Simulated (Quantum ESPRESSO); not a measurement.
# MgB2 (P6/mmm): functionals and potentials for phonons

How much do the vibrations of MgB2 (P6/mmm) move from one level of theory to another?

Program: Quantum ESPRESSO 7.5. Level of theory: DFT LDA, scalar-relativistic, plane waves, PseudoDojo norm-conserving pseudopotentials. Results are calculated unless marked as measured.

**What experiment says.**

For MgB2, hexagonal AlB2-type (crystal grown from 11B powder in Mg flux, 300 K), “Electronic structure of single-crystalline MgxAl1-xB2 probed by x-ray diffraction multipole refinements and polarization-dependent x-ray absorption spectroscopy” (2012, arxiv:1208.1684) gives, by single-crystal x-ray diffraction: lattice constant a 3.085 ± 0.001 Å; lattice constant c 3.522 ± 0.001 Å.

“Effect of Al doping on the optical phonon spectrum in Mg(1-x)Al(x)B(2)” (2001, arxiv:cond-mat/0106356) reports for MgB2, hexagonal AlB2-type, by micro-Raman, 632.8 nm (undoped polycrystal, direct reaction of elements, 1-2 micron grains): Raman mode (E2g in-plane boron stretching (nu2), damped harmonic oscillator fit) 605 ± 10 cm⁻¹ [Peak frequency from a damped harmonic oscillator fit after modelling a large background …].

**1. Set-up**

It takes space group P6/mmm (No. 191, hexagonal). The conventional cell has a = 3.085 Å, b = 3.085 Å, c = 3.523 Å, α = 90.00°, β = 90.00°, γ = 120.00°. Mg has 12 B at 2.51 Å nearest. Nearest to B lie 3 B at 1.78 Å and 6 Mg at 2.51 Å. Farther neighbours are not listed.

Coordinates:

```cif
data_structure
_symmetry_space_group_name_H-M 'P6/mmm'
_symmetry_Int_Tables_number 191
_cell_length_a 3.0850
_cell_length_b 3.0850
_cell_length_c 3.5230
_cell_angle_alpha 90.000
_cell_angle_beta 90.000
_cell_angle_gamma 120.000
_cell_volume 29.04
loop_
_atom_site_label
_atom_site_type_symbol
_atom_site_symmetry_multiplicity
_atom_site_Wyckoff_symbol
_atom_site_fract_x
_atom_site_fract_y
_atom_site_fract_z
_atom_site_occupancy
Mg1 Mg 1 a 0.00000 0.00000 0.00000 1
B1 B 2 d 0.33333 0.66667 0.50000 1
```

**2. A first look**

A cheap run with smearing and empty bands tells whether the crystal has a gap, which decides between fixed occupations and smearing later on.

Input file probe.in:

```
 &control
    calculation='scf',
    prefix='x',
    outdir='./tmp',
    pseudo_dir='./pseudo',
    tprnfor=.true.,
    tstress=.true.,
    verbosity='high',
 /
 &system
    ibrav=4,
    celldm(1)=5.82980509,
    celldm(3)=1.14197731,
    nat=3,
    ntyp=2,
    ecutwfc=84.0,
    occupations='smearing',
    smearing='gaussian',
    degauss=0.01,
 /
 &electrons
    conv_thr=1.0d-07,
    mixing_beta=0.7,
    electron_maxstep=100,
 /
ATOMIC_SPECIES
 Mg     24.3050  Mg.upf
 B      10.8100  B.upf
ATOMIC_POSITIONS crystal
 Mg     0.000000000   0.000000000   0.000000000
 B      0.333333333   0.666666667   0.500000000
 B      0.666666667   0.333333333   0.500000000
K_POINTS automatic
 6 6 6 0 0 0
```

Command:

```
OMP_NUM_THREADS=1 mpirun -n 4 pw.x -nk 4 -in probe.in > probe.out
```

Output:

```text
[banners, grids, parts of the stress and lines that vanish by symmetry left out]
Program PWSCF v.7.5
     bravais-lattice index     =            4
     lattice parameter (alat)  =       5.8298  a.u.
[...]
kinetic-energy cutoff     =      84.0000  Ry
     charge density cutoff     =     336.0000  Ry
     scf convergence threshold =      1.0E-07
[...]
Exchange-correlation= SLA  PW   NOGX NOGC
                           (   1   4   0   0   0   0   0)
[...]
24 Sym. Ops., with inversion, found
[...]
(     0          1          0      )
                  (     0          0          1      )
[...]
(  0.0000000  1.0000000  0.0000000 )
                  (  0.0000000  0.0000000  1.0000000 )
[...]
(     0         -1          0      )
                  (     0          0          1      )
[...]
(    -1          0          0      )
                  (     0          0          1      )
[...]
( -0.8660254 -0.5000000  0.0000000 )
                  (  0.0000000  0.0000000  1.0000000 )
[...]
number of k points=    28  Gaussian smearing, width (Ry)=  0.0100
[...]
End of self-consistent calculation
[...]
the Fermi energy is     9.0491 ev
!    total energy              =    -130.42150400 Ry
[...]
convergence has been achieved in   6 iterations
[...]
atom    1 type  1   force =     0.00000000    0.00000000   -0.00000000
     atom    2 type  2   force =    -0.00000000    0.00000000   -0.00000000
     atom    3 type  2   force =     0.00000000   -0.00000000    0.00000000
[...]
Total force =     0.000000     Total SCF correction =     0.000000
[...]
total   stress  (Ry/bohr**3)                   (kbar)     P=      -72.84
[...]
XML data file, charge density, pseudopotentials, collected wavefunctions

   JOB DONE.
```

The job ended after 3.5 s (4 MPI ranks of Intel Xeon at 2.70GHz, shared host).

This step gave:

```
volume per atom   : 9.679 Å³
pressure          : -7.284 GPa
gap on the k-mesh : 0 eV
```

No gap opens on this mesh, so smearing is kept; the start stands at -7.3 GPa.

**3. Relaxation**

The relaxation runs at a cutoff a fifth above that of the response, since stress converges more slowly with the basis than frequencies do. Forces and stress are brought to rest with tight thresholds.

Input file relax.in:

```
 &control
    calculation='vc-relax',
    prefix='x',
    outdir='./tmp',
    pseudo_dir='./pseudo',
    tprnfor=.true.,
    tstress=.true.,
    forc_conv_thr=2.0d-05,
    etot_conv_thr=1.0d-07,
    nstep=40,
 /
 &system
    ibrav=4,
    celldm(1)=5.82980509,
    celldm(3)=1.14197731,
    nat=3,
    ntyp=2,
    ecutwfc=101,
    occupations='smearing',
    smearing='mv',
    degauss=0.02,
 /
 &electrons
    conv_thr=1.0d-11,
    mixing_beta=0.7,
    electron_maxstep=100,
 /
 &ions
 /
 &cell
    press_conv_thr=0.2,
 /
ATOMIC_SPECIES
 Mg     24.3050  Mg.upf
 B      10.8100  B.upf
ATOMIC_POSITIONS crystal
 Mg     0.000000000   0.000000000   0.000000000
 B      0.333333333   0.666666667   0.500000000
 B      0.666666667   0.333333333   0.500000000
K_POINTS automatic
 15 15 10 0 0 0
```

Command:

```
OMP_NUM_THREADS=1 mpirun -n 4 pw.x -nk 4 -in relax.in > relax.out
```

Output:

```text
[banners, grids, parts of the stress and lines that vanish by symmetry left out]
[banner, memory and clock lines left out]
Program PWSCF v.7.5

[...]
kinetic-energy cutoff     =     101.0000  Ry
     charge density cutoff     =     404.0000  Ry
     scf convergence threshold =      1.0E-11
[...]
energy convergence thresh.=      1.0E-07
     force convergence thresh. =      2.0E-05
     press convergence thresh. =      2.0E-01
     Exchange-correlation= SLA  PW   NOGX NOGC
                           (   1   4   0   0   0   0   0)
[...]
24 Sym. Ops., with inversion, found
[...]
number of k points=   162  Marzari-Vanderbilt smearing, width (Ry)=  0.0200
[...]
End of self-consistent calculation
[...]
the Fermi energy is     8.9217 ev
!    total energy              =    -130.42070926 Ry
[...]
convergence has been achieved in   9 iterations
[...]
atom    1 type  1   force =     0.00000000    0.00000000    0.00000000
     atom    2 type  2   force =     0.00000000    0.00000000   -0.00000000
     atom    3 type  2   force =     0.00000000    0.00000000    0.00000000
     Total force =     0.000000     Total SCF correction =     0.000000
[...]
total   stress  (Ry/bohr**3)                   (kbar)     P=      -73.82
[...]
number of bfgs steps    =   0
[...]
CELL_PARAMETERS (alat=  5.82980509)
[...]
ATOMIC_POSITIONS (crystal)
Mg               0.0000000000        0.0000000000        0.0000000000
B                0.3333333330        0.6666666670        0.5000000000
B                0.6666666670        0.3333333330        0.5000000000
[...]
New effective cutoffs (rho, wfc):  413.76  103.90
[...]
End of self-consistent calculation
[...]
the Fermi energy is     9.3417 ev
!    total energy              =    -130.42302208 Ry
[...]
convergence has been achieved in   6 iterations
[...]
atom    1 type  1   force =    -0.00000000    0.00000000    0.00000000
     atom    2 type  2   force =     0.00000000    0.00000000    0.00000000
     atom    3 type  2   force =    -0.00000000   -0.00000000    0.00000000
     Total force =     0.000000     Total SCF correction =     0.000000
[...]
total   stress  (Ry/bohr**3)                   (kbar)     P=      -16.39
[...]
number of bfgs steps    =   1
[...]
CELL_PARAMETERS (alat=  5.82980509)
[...]
ATOMIC_POSITIONS (crystal)
Mg               0.0000000000        0.0000000000        0.0000000000
[...]
New effective cutoffs (rho, wfc):  416.90  104.52
[...]
End of self-consistent calculation
[...]
the Fermi energy is     9.4631 ev
!    total energy              =    -130.42315005 Ry
[...]
convergence has been achieved in   6 iterations
[...]
atom    1 type  1   force =    -0.00000000    0.00000000    0.00000000
     atom    2 type  2   force =    -0.00000000    0.00000000    0.00000000
     atom    3 type  2   force =     0.00000000   -0.00000000   -0.00000000
     Total force =     0.000000     Total SCF correction =     0.000000
[...]
total   stress  (Ry/bohr**3)                   (kbar)     P=        0.19
[...]
number of bfgs steps    =   2
[...]
CELL_PARAMETERS (alat=  5.82980509)
[...]
ATOMIC_POSITIONS (crystal)
[...]
New effective cutoffs (rho, wfc):  417.28  104.44
[...]
End of self-consistent calculation
[...]
the Fermi energy is     9.4715 ev
!    total energy              =    -130.42316299 Ry
[...]
convergence has been achieved in   6 iterations
[...]
atom    1 type  1   force =     0.00000000    0.00000000   -0.00000000
     atom    2 type  2   force =    -0.00000000   -0.00000000   -0.00000000
     atom    3 type  2   force =     0.00000000    0.00000000   -0.00000000
     Total force =     0.000000     Total SCF correction =     0.000000
[...]
total   stress  (Ry/bohr**3)                   (kbar)     P=        0.63
[...]
number of bfgs steps    =   3
[...]
CELL_PARAMETERS (alat=  5.82980509)
[...]
ATOMIC_POSITIONS (crystal)
[...]
New effective cutoffs (rho, wfc):  417.77  104.53
[...]
End of self-consistent calculation
[...]
the Fermi energy is     9.4725 ev
!    total energy              =    -130.42316717 Ry
[...]
convergence has been achieved in   6 iterations
[...]
atom    1 type  1   force =     0.00000000    0.00000000   -0.00000000
     atom    2 type  2   force =     0.00000000    0.00000000   -0.00000000
     atom    3 type  2   force =     0.00000000    0.00000000   -0.00000000
     Total force =     0.000000     Total SCF correction =     0.000000
[...]
total   stress  (Ry/bohr**3)                   (kbar)     P=        0.05
[...]
number of bfgs steps    =   4
[...]
small trust_radius: resetting bfgs history
[...]
CELL_PARAMETERS (alat=  5.82980509)
[...]
ATOMIC_POSITIONS (crystal)
[...]
New effective cutoffs (rho, wfc):  417.77  104.53
[...]
End of self-consistent calculation
[...]
the Fermi energy is     9.4722 ev
!    total energy              =    -130.42316718 Ry
[...]
convergence has been achieved in   4 iterations
[...]
atom    1 type  1   force =    -0.00000000   -0.00000000    0.00000000
     atom    2 type  2   force =     0.00000000   -0.00000000    0.00000000
     atom    3 type  2   force =    -0.00000000   -0.00000000    0.00000000
     Total force =     0.000000     Total SCF correction =     0.000000
[...]
total   stress  (Ry/bohr**3)                   (kbar)     P=        0.00
[...]
bfgs converged in   6 scf cycles and   5 bfgs steps
[...]
End of BFGS Geometry Optimization
     Final enthalpy           =    -130.4231671754 Ry
     File ./tmp/x.bfgs deleted, as requested
[...]
CELL_PARAMETERS (alat=  5.82980509)
[...]
ATOMIC_POSITIONS (crystal)
[...]
B                0.3333333330        0.6666666670        0.5000000000
B                0.6666666670        0.3333333330        0.5000000000
[...]
Final scf calculation at the relaxed structure.
[...]
kinetic-energy cutoff     =     101.0000  Ry
     charge density cutoff     =     404.0000  Ry
     scf convergence threshold =      1.0E-13
[...]
press convergence thresh. =      2.0E-01
     Exchange-correlation= SLA  PW   NOGX NOGC
                           (   1   4   0   0   0   0   0)
[...]
24 Sym. Ops., with inversion, found
[...]
number of k points=   162  Marzari-Vanderbilt smearing, width (Ry)=  0.0200
[...]
c_bands:  1 eigenvalues not converged
     c_bands:  1 eigenvalues not converged
     c_bands:  1 eigenvalues not converged
     c_bands:  1 eigenvalues not converged
     c_bands:  1 eigenvalues not converged
[...]
End of self-consistent calculation
[...]
the Fermi energy is     9.4722 ev
!    total energy              =    -130.42316365 Ry
[...]
convergence has been achieved in  10 iterations
[...]
atom    1 type  1   force =    -0.00000000   -0.00000000    0.00000000
     atom    2 type  2   force =    -0.00000000   -0.00000000    0.00000000
     atom    3 type  2   force =     0.00000000    0.00000000   -0.00000000
     Total force =     0.000000     Total SCF correction =     0.000000
[...]
total   stress  (Ry/bohr**3)                   (kbar)     P=       -0.02
[...]
XML data file, charge density, pseudopotentials, collected wavefunctions
```

Run time: 2.2 min. Hardware: 4 MPI ranks.

Step by step:

```
step  energy less that of the first step (eV)  largest force (eV/Å)  pressure (GPa)  volume (Å³)
   1                                   0.0000                0.0000           -7.38        29.04
   2                                  -0.0315                0.0000           -1.64        27.96
   3                                  -0.0332                0.0000            0.02        27.66
   4                                  -0.0334                0.0000            0.06        27.64
   5                                  -0.0334                0.0000            0.01        27.63
   6                                  -0.0334                0.0000            0.00        27.63
   7                                  -0.0334                0.0000            0.00        27.63
```

```
conventional cell, symmetrised  before  after  change
                         a (Å)   3.085  3.035  -1.6 %
                         b (Å)   3.085  3.035  -1.6 %
                         c (Å)   3.523  3.463  -1.7 %
              volume (Å³/atom)    9.68   9.21  -4.8 %
```

The relaxed structure:

```
Mg B
1.0
     3.03550    0.00000    0.00000
    -1.51775    2.62882    0.00000
     0.00000    0.00000    3.46282
Mg B
1 2
Cartesian
  0.0000 0.0000 0.0000
  0.0000 1.7525 1.7314
  1.5177 0.8763 1.7314
```

The last row of the table of steps is pw.x's closing run on a basis chosen anew for the final cell, so its energy can jump.

Numbers from this step:

```
volume per atom : 9.211 Å³
pressure        : -0.002 GPa
```

The volume changes by -4.8 % from the cell with which this run began.

**4. Self-consistent run for the response**

Perturbation theory inherits every error of the wavefunctions, so the threshold is set near the limit of the arithmetic. Smearing stays on, as the first look found no gap above 0.3 eV.

Input file scf.in:

```
 &control
    calculation='scf',
    prefix='x',
    outdir='./tmp',
    pseudo_dir='./pseudo',
    tprnfor=.true.,
    tstress=.true.,
 /
 &system
    ibrav=4,
    celldm(1)=5.7362607,
    celldm(3)=1.14077609,
    nat=3,
    ntyp=2,
    ecutwfc=84.0,
    occupations='smearing',
    smearing='mv',
    degauss=0.02,
 /
 &electrons
    conv_thr=1.0d-12,
    mixing_beta=0.7,
    electron_maxstep=100,
 /
ATOMIC_SPECIES
 Mg     24.3050  Mg.upf
 B      10.8100  B.upf
ATOMIC_POSITIONS crystal
 Mg     0.000000000   0.000000000   0.000000000
 B      0.333333333   0.666666667   0.500000000
 B      0.666666667   0.333333333   0.500000000
K_POINTS automatic
 15 15 10 0 0 0
```

Command:

```
OMP_NUM_THREADS=1 mpirun -n 4 pw.x -nk 4 -in scf.in > scf.out
```

Output:

```text
[banners, grids, parts of the stress and lines that vanish by symmetry left out]
[banner, memory and clock lines left out]
Program PWSCF v.7.5

[...]
kinetic-energy cutoff     =      84.0000  Ry
     charge density cutoff     =     336.0000  Ry
     scf convergence threshold =      1.0E-12
[...]
Exchange-correlation= SLA  PW   NOGX NOGC
                           (   1   4   0   0   0   0   0)
[...]
24 Sym. Ops., with inversion, found
[...]
number of k points=   162  Marzari-Vanderbilt smearing, width (Ry)=  0.0200
[...]
End of self-consistent calculation
[...]
the Fermi energy is     9.4723 ev
!    total energy              =    -130.42311945 Ry
[...]
convergence has been achieved in   9 iterations
[...]
atom    1 type  1   force =     0.00000000   -0.00000000    0.00000000
     atom    2 type  2   force =     0.00000000   -0.00000000    0.00000000
     atom    3 type  2   force =    -0.00000000   -0.00000000    0.00000000
     Total force =     0.000000     Total SCF correction =     0.000000
[...]
total   stress  (Ry/bohr**3)                   (kbar)     P=       -0.33
[...]
XML data file, charge density, pseudopotentials, collected wavefunctions
```

Elapsed: 24 s, on 4 MPI ranks; 96 s of CPU time.

Read from the output:

- pressure: -0.03233 GPa

The cell stands at -0.032 GPa, close enough for phonons.

(Continued in part 2 of 4.)

[Host names and launcher messages were left out of these logs when they were recorded.]

[Logs are printed without paths, hosts, clocks, repeated set-up lines and the standing remarks that a program may print on its own settings, such as how far it seeks lower states.]

[Hosts, paths, dates, database ids (printed as entryN), source tags and the programs' standing remarks are cut or masked in the printed files.]
